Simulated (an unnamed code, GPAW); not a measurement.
# Second-order optical response of WSO (model structure)

Wanted: χ(2) of WSO (model structure) below and across the gap. The cell was made here by substitution or stacking, whether or not such a phase is known. The cell is first relaxed with the unnamed code.

Main program and level: GPAW 26.7.0; DFT, PBE, plane-wave PAW (GPAW data sets), scalar-relativistic, independent-particle second-harmonic generation.

**1. The structure**

The cell holds 3 atoms: 1 W, 1 S and 1 O. Cell: a = 2.880 Å, b = 2.880 Å, c = 29.460 Å, α = 90.0°, β = 90.0°, γ = 120.0°. The S of the upper face replaced by O in a single layer of WS2. Vacuum lies along c. The height across the vacuum is the one that the program set for its solve, not the one typed.

**2. Relaxation**

The structure was built or cut out here, so it is relaxed before any spectrum is computed.

This step: DFT, PBE, plane-wave PAW, default files, scalar-relativistic, relaxation (unnamed code).

Contents of input.yaml:

```yaml
crystal:
  lattice:
    - [2.8799516066, 2.9e-09, 0.0]
    - [-1.4399758058, 2.4941112515, 0.0]
    - [0.0, 0.0, 19.125]
  atoms:
    - { symbol: W, position: [0.0, 0.0, 0.5] }
    - { symbol: S, position: [0.3333333333, 0.6666666667, 0.42600938] }
    - { symbol: O, position: [0.3333333333, 0.6666666667, 0.57399062] }
  periodic: [true, true, false]
kpoints:
  mp_grid: { grid: [9, 9, 1] }
scf:
  occupations: { method: fermi_dirac, width: 0.05 }
hamiltonian:
  xc: pbe
output:
  forces: true
  stress: true
relax:
  f_tol: 0.02
  max_steps: 50
  cell: {}
```

Started as:

```bash
$ dft run input.yaml --threads 1 --pin off --max-ram 4096MiB --backend cpu --events-out ev --progress --plain --runs-dir out
```

Numbers of over 12 decimals in the logs are rounded to 6 here.

Log:

```text
[...]
F+E_penalty+E_count = -11855.67721534 eV   max|allowed force component| = 6.500e-4 eV/Å   (the final SCF, on the basis selected at the relaxed cell)
  cell:  # Å, volume = 230.4102 Å³
    - [3.005157, 3.0191641659438577e-9, 0]
    - [-1.502578, 2.602542, 0]
    - [0, 0, 29.46028243]
  atoms:
    - { symbol: W, position: [2.668080997156827e-17, 5.1352432735995534e-17, 0.329897] }
    - { symbol: S, position: [0.333333, 0.666667, 0.274403] }
    - { symbol: O, position: [0.333333, 0.666667, 0.369468] }
[key lines of the parts left out:]
SCF converged after 7 iterations
Free energy (F): -11855.677215 eV
Fermi energy:    -4.855308 eV
P = ½ c Tr σ = 0.0175 N/m
```

Run time: 41 s. Hardware: 1 thread of Arm Neoverse V1, shared host; peak memory 0.38 GiB.

With the open boundary the program solves in a cell lengthened to 29.5 Å along the normal; volumes below are of that cell.

Step by step:

```tsv
step	energy less that of the first step (eV)	largest force component (eV/Å)	volume (Å³)
1	0.0000	11.2222	211.61
2	-1.4683	1.6132	232.78
3	-1.5335	0.1429	229.39
4	-1.5338	0.0105	230.18
5	-1.5339	0.0064	230.00
6*	-1.5456	0.0072	230.00
7	-1.5455	0.0006	230.41
8*	-1.5457	0.0006	230.41
```

Relaxation steps marked * repeat the geometry before them on a plane-wave basis chosen anew for their cell, so energy and pressure can jump there.

Forces are held to the 6 operations that the run works with; a distortion that breaks them can't arise in this run.

```tsv
cell as run	before	after	change
a (Å)	2.880	3.005	+4.3 %
b (Å)	2.880	3.005	+4.3 %
```

The atoms that moved most (Å, along periodic axes as changes of fractional coordinates times the final cell, across vacuum about the mean position):

```tsv
atom	dx	dy	dz	length
W1	0.000	0.000	0.156	0.156
O3	0.000	0.000	-0.093	0.093
S2	0.000	0.000	-0.063	0.063
```

Final coordinates:

```xyz
3
Lattice="3.0052 0.0000 0.0000 -1.5026 2.6025 0.0000 0.0000 0.0000 29.4603" Properties=species:S:1:pos:R:3
W     0.0000    0.0000    9.7189
S     0.0000    1.7350    8.0840
O     0.0000    1.7350   10.8846
```

The relaxation ends with a largest force component of 6.5e-4 eV/Å.

**3. Ground state**

First the ground state: is it a metal or has it a gap?

This step: DFT, PBE, plane-wave PAW (GPAW data sets), scalar-relativistic, ground state (GPAW 26.7.0).

The cell differs from the one that the last finished run ended in (c 29.460 → 19.125 Å).

Contents of gs.py:

```python
from ase import Atoms
from ase.dft.bandgap import bandgap
from gpaw import GPAW, PW, FermiDirac

atoms = Atoms(['W', 'S', 'O'],
              cell=[[3.005156519214, 0.000000003001, 0.000000000000],
                    [-1.502578262206, 2.602541886487, 0.000000000000],
                    [0.000000000000, 0.000000000000, 19.125000000000]],
              scaled_positions=[[0.000000000000, 0.000000000000, 0.512263274100],
                                [0.333333333333, 0.666666666667, 0.426780474600],
                                [0.333333333333, 0.666666666667, 0.573219525400]],
              pbc=[True, True, False])
atoms.calc = GPAW(mode=PW(500), xc='PBE', kpts={'size': (9, 9, 1), 'gamma': True},
                  occupations=FermiDirac(0.05), maxiter=150, txt='gs.txt')
print('energy (eV)', atoms.get_potential_energy())
print('Fermi level (eV)', atoms.calc.get_fermi_level())
print('valence electrons', atoms.calc.get_number_of_electrons())
print('gap (eV)', bandgap(atoms.calc, output=None)[0])
print('direct gap (eV)', bandgap(atoms.calc, direct=True, output=None)[0])
atoms.calc.write('gs.gpw')
```

Started as:

```bash
$ OMP_NUM_THREADS=1 python gs.py
```

Log:

```text
__  _  _
 | _ |_)|_||  |
 |__||  | ||/\| - 26.7.0

Versions:
  Python: 3.12.14
  ASE:    3.29.0
  Numpy:  2.5.5
  Scipy:  1.18.1
  Libxc:  7.0.0

Input parameters:
  mode=PW(ecut=500.0),
  kpts=MonkhorstPack(size=(9, 9, 1), gamma=True),
  maxiter=150,
  occupations=Occupations(name='fermi-dirac', width=0.05, fixmagmom=False),
  xc=XC(name='PBE')

Diagonalizing LCAO Hamiltonian
Converting LCAO to pw mode

         O

[...]
|         18 |         3.354 |     0.000 |
|         19 |         4.268 |     0.000 |

Gap: 1.546 eV
Transition (v -> c):
  (s=0, k=0, n=12, [0.00, 0.00, 0.00]) -> (s=0, k=6, n=13, [0.33, 0.33, 0.00])
Direct/indirect transitions are different
Direct gap: 2.327 eV
Transition at: (s=0, k=0, n=12, [0.00, 0.00, 0.00])
vacuum-level: 4.185  # V

--- standard output ---
energy (eV) -24.306015
Fermi level (eV) -0.656967
valence electrons 26.0
gap (eV) 1.546276
direct gap (eV) 2.327261
[key lines of the parts left out:]
Converged in 15 steps
Free energy:     -24.306015
dipole moment: (-7.845454, -8.401592, -0.090423)  # |e|*Ang
```

Numbers from this step:

```
energy                 : -24.31 eV
Fermi energy           : -0.6570 eV
gap on the k-mesh      : 1.546 eV
direct gap on the mesh : 2.327 eV
electrons              : 26
```

There is a gap, 1.55 eV on this mesh (points off the mesh can give less).

**4. Momentum matrix elements**

Second-order sums need momentum matrix elements between all pairs of bands on a mesh that isn't folded by the point group.

This step: DFT, PBE, plane-wave PAW (GPAW data sets), scalar-relativistic, bands at fixed density, momentum matrix elements (GPAW 26.7.0).

Contents of nlo.py:

```python
from ase.dft.bandgap import bandgap
from gpaw import GPAW, FermiDirac
from gpaw.nlopt.matrixel import make_nlodata

calc = GPAW('gs.gpw').fixed_density(kpts={'size': (24, 24, 1), 'gamma': True}, nbands=32, convergence={'bands': 26},
                                    occupations=FermiDirac(0.001), symmetry={'point_group': False, 'time_reversal': True}, txt='nlo.txt')
print('gap (eV)', bandgap(calc, output=None)[0])
print('direct gap (eV)', bandgap(calc, direct=True, output=None)[0])
print('top band over the Fermi level (eV)', min(calc.get_eigenvalues(kpt=k)[25] for k in range(len(calc.get_ibz_k_points()))) - calc.get_fermi_level())
calc.write('nlo.gpw', mode='all')
make_nlodata('nlo.gpw', ni=1, nf=26).write('mml.npz')
```

Started as:

```bash
$ OMP_NUM_THREADS=1 python nlo.py
```

Log:

```text
Diagonalizing LCAO Hamiltonian
Converting LCAO to pw mode
convergence criteria:
- Maximum integral of absolute [eigenst]ate change: 4e-08 eV^2 / valence electron
maximum number of iterations: 150

SCF iterations
|iter     |      energy | eigst |  dens |
|iter:   1||             | +2.38 |       |
|iter:   2||             | +0.99 |       |
|iter:   3||             | -0.38 |       |
[...]
|iter:   8||             | -6.25 |       |
|iter:   9||             | -7.11 |       |
|iter:  10||             | -7.73c|       |
SCF steps: 10
  __  _  _
 | _ |_)|_||  |
[...]
Python: 3.12.14
  ASE:    3.29.0
  Numpy:  2.5.5
  Scipy:  1.18.1
  Libxc:  7.0.0

Input parameters:
  mode=PW(ecut=500.0),
  convergence={'bands': 26},
  gpts=array([ 16,  16, 100]),
  kpts=MonkhorstPack(size=(24, 24, 1), gamma=True),
  maxiter=150,
  nbands=32,
  occupations=Occupations(name='fermi-dirac', width=0.001, fixmagmom=False),
  parallel={},
  symmetry=Symmetry(point_group=False),
  xc=XC(name='PBE')

--- standard output ---
gap (eV) 1.546276
direct gap (eV) 2.319877
top band over the Fermi level (eV) 10.076950
Calculating momentum matrix elements for spin channel 0.
```

Read-outs, printed or worked out from the files:

* direct gap on the mesh: 2.320 eV

**5. Second-harmonic generation**

The second-order response, which needs sums over three bands.

This step: DFT, PBE, plane-wave PAW (GPAW data sets), scalar-relativistic, independent-particle second-harmonic generation (GPAW 26.7.0).

Contents of shg.py:

```python
import numpy as np
from gpaw.mpi import world
from gpaw.nlopt.basic import NLOData
from gpaw.nlopt.shg import get_shg

nlodata = NLOData.load('mml.npz', comm=world)
w = np.linspace(0.05, 6, 121)
for pol in ['xxy', 'xxz', 'zxx', 'zzz']:
    x = get_shg(nlodata, freqs=w, eta=0.05, pol=pol, eshift=0, gauge='lg', out_name=f'shg_{pol}.npy')
    np.savetxt(f'shg_{pol}.txt', np.c_[w, x[1].real * 1e12, x[1].imag * 1e12], fmt='%.5g', header='eV, Re and Im chi(2) in pm/V')
```

Started as:

```bash
$ OMP_NUM_THREADS=1 python shg.py
```

Log:

```text

--- standard output ---
Calculating SHG spectrum (in 1 cores).
Calculation in the lg gauge for element xxy.

Calculating SHG spectrum (in 1 cores).
Calculation in the lg gauge for element xxz.

Calculating SHG spectrum (in 1 cores).
Calculation in the lg gauge for element zxx.

Calculating SHG spectrum (in 1 cores).
Calculation in the lg gauge for element zzz.
```

Read-outs, printed or worked out from the files:

```
largest chi(2) component at low energy : 71.98 nm pm/V
largest chi(2) at a resonance          : 563.7 nm pm/V
```

Table of |χ(2)(−2ω;ω,ω)| by pump photon energy; values in nm pm/V:

```tsv
pump photon energy (eV)	xxy	xxz	zxx	zzz
0.25	75.0	17.5	11.1	19.0
0.50	86.1	19.4	10.6	19.7
0.75	112	24.0	9.46	21.2
1.00	186	41.1	6.42	23.8
1.25	424	67.5	11.8	28.3
1.50	356	13.7	28.3	46.7
1.75	239	65.2	33.7	23.6
2.00	207	117	61.0	10.9
2.25	227	154	111	61.8
2.50	559	236	400	52.7
2.75	404	38.5	163	43.7
3.00	342	120	39.7	62.3
3.25	297	78.6	206	59.2
3.50	186	104	293	84.1
3.75	104	132	308	102
4.00	174	130	96.8	132
4.25	67.9	62.8	214	70.4
4.50	156	47.6	194	70.6
4.75	83.4	108	132	18.7
5.00	164	136	106	195
5.25	141	74.7	56.5	123
5.50	7.76	40.4	21.5	26.9
5.75	28.3	53.7	90.7	92.5
6.00	27.8	50.1	75.6	55.6
```

**6. Shift current**

Without inversion, absorption moves charge within the cell, which gives a direct current under uniform light.

This step: DFT, PBE, plane-wave PAW (GPAW data sets), scalar-relativistic, independent-particle shift current (GPAW 26.7.0).

Contents of shift.py:

```python
import numpy as np
from gpaw.mpi import world
from gpaw.nlopt.basic import NLOData
from gpaw.nlopt.shift import get_shift

nlodata = NLOData.load('mml.npz', comm=world)
w = np.linspace(0.0, 8, 121)
for pol in ['xxy', 'xxz', 'zxx', 'zzz']:
    x = get_shift(nlodata, freqs=w, eta=0.05, pol=pol, eshift=0, Etol=0.01, out_name=f'shift_{pol}.npy')
    np.savetxt(f'shift_{pol}.txt', np.c_[w, x[1].real * 1e6], fmt='%.5g', header='eV, sigma in uA/V^2')
```

Started as:

```bash
$ OMP_NUM_THREADS=1 python shift.py
```

Log:

```text

--- standard output ---
Calculating shift current (in 1 cores).
Calculation for element xxy.

Calculating shift current (in 1 cores).
Calculation for element xxz.

Calculating shift current (in 1 cores).
Calculation for element zxx.

Calculating shift current (in 1 cores).
Calculation for element zzz.
```

This step gave:

```
largest shift conductivity in size : 27.97 nm uA/V²
```

Table of shift-current conductivity by photon energy; values in nm uA/V²:

```tsv
photon energy (eV)	xxy	xxz	zxx	zzz
0.00	0	0	0	0
0.25	0.00149	0.00417	-0.00114	0.00133
0.50	0.00298	0.00859	-0.00234	0.00272
0.75	0.00448	0.0136	-0.00364	0.00424
1.00	0.00607	0.0197	-0.00506	0.00598
1.25	0.00809	0.0278	-0.00641	0.00808
1.50	0.0120	0.0404	-0.00666	0.0107
1.75	0.0257	0.0649	-5.0e-4	0.0143
2.00	0.108	0.140	0.0507	0.0197
2.25	2.21	1.20	1.41	0.0397
2.50	-4.33	1.55	-0.630	-0.103
2.75	-9.80	0.240	-3.33	0.224
3.00	-2.37	0.0783	-3.31	1.09
3.25	-1.17	0.521	-5.55	2.11
3.50	-2.44	-0.232	-4.70	1.12
3.75	-2.79	0.532	-3.28	0.339
4.00	2.17	4.07	-1.12	-0.458
4.25	11.7	12.7	-3.32	-1.56
4.50	-7.58	-6.98	4.93	1.29
4.75	1.27	-1.62	4.05	3.21
5.00	1.93	27.2	7.46	4.44
5.25	13.0	19.0	7.82	5.59
5.50	11.9	12.0	5.58	4.03
5.75	15.5	11.6	6.56	6.82
6.00	17.0	8.34	4.89	5.48
6.25	13.2	3.65	2.04	5.56
6.50	10.5	7.30	3.02	6.03
6.75	6.72	3.91	1.51	4.90
7.00	9.30	3.30	-0.243	8.99
7.25	4.69	4.75	-1.59	5.58
7.50	5.47	5.16	-3.47	0.838
7.75	5.34	-3.36	-3.94	-1.47
8.00	5.46	0.300	-2.92	-2.62
```

**7. Broadening in the shift current, 0.2 eV**

Only the lines' width or shape changes, not the transitions.

Contents of shift.py:

```python
import numpy as np
from gpaw.mpi import world
from gpaw.nlopt.basic import NLOData
from gpaw.nlopt.shift import get_shift

nlodata = NLOData.load('mml.npz', comm=world)
w = np.linspace(0.0, 8, 121)
for pol in ['xxy', 'xxz']:
    x = get_shift(nlodata, freqs=w, eta=0.2, pol=pol, eshift=0, Etol=0.01, out_name=f'shift_{pol}.npy')
    np.savetxt(f'shift_{pol}.txt', np.c_[w, x[1].real * 1e6], fmt='%.5g', header='eV, sigma in uA/V^2')
```

Started as:

```bash
$ OMP_NUM_THREADS=1 python shift.py
```

Log:

```text

--- standard output ---
Calculating shift current (in 1 cores).
Calculation for element xxy.

Calculating shift current (in 1 cores).
Calculation for element xxz.
```

This step gave:

- largest shift conductivity in size: 16.35 nm uA/V²

The shift-current conductivity by photon energy; values in nm uA/V²:

```tsv
photon energy (eV)	xxy	xxz
0.0	0	0
0.5	0.0119	0.0341
1.0	0.0241	0.0779
1.5	0.0454	0.158
2.0	0.271	0.466
2.5	-2.19	1.29
3.0	-0.719	0.559
3.5	-1.52	0.738
4.0	1.73	5.47
4.5	-0.384	0.350
5.0	5.41	14.6
5.5	11.7	11.7
6.0	13.5	7.62
6.5	9.50	5.10
7.0	7.92	3.46
7.5	5.39	3.35
8.0	6.39	0.627
```

**8. Results**

* largest chi(2) component at low energy (second-harmonic generation, xxy): 72.0 nm pm/V
* largest shift conductivity in size (shift current): 28.0 nm uA/V²
* largest shift conductivity in size (broadening in the shift current, 0.2 eV): 16.4 nm uA/V²

**Reading.** The largest component at low energy is 72.0 nm pm/V; the highest resonance of the components run reaches 564 nm pm/V on the program's fine grid, a height that hangs on mesh and broadening. Heights and fine structure depend on the k-mesh and the broadening typed. These are independent-particle sums without local fields or excitons, and a gap that is too small makes χ(2) too large. The scripts print values over the cell's volume; the tables give them times the cell height, 1.91 nm. Far below the gap xxz and zxx should agree (Kleinman symmetry); they don't here, so these values are doubtful. Spin-orbit coupling is left out although heavy atoms are present.

[Machine, clock and banner lines and Python warnings are left out of the logs.]

[Logs are printed without paths, hosts, clocks, repeated set-up lines and the standing remarks that a program may print on its own settings, such as how far it seeks lower states.]

[Hosts, paths, dates, database ids (printed as entryN), source tags and the programs' standing remarks are cut or masked in the printed files.]
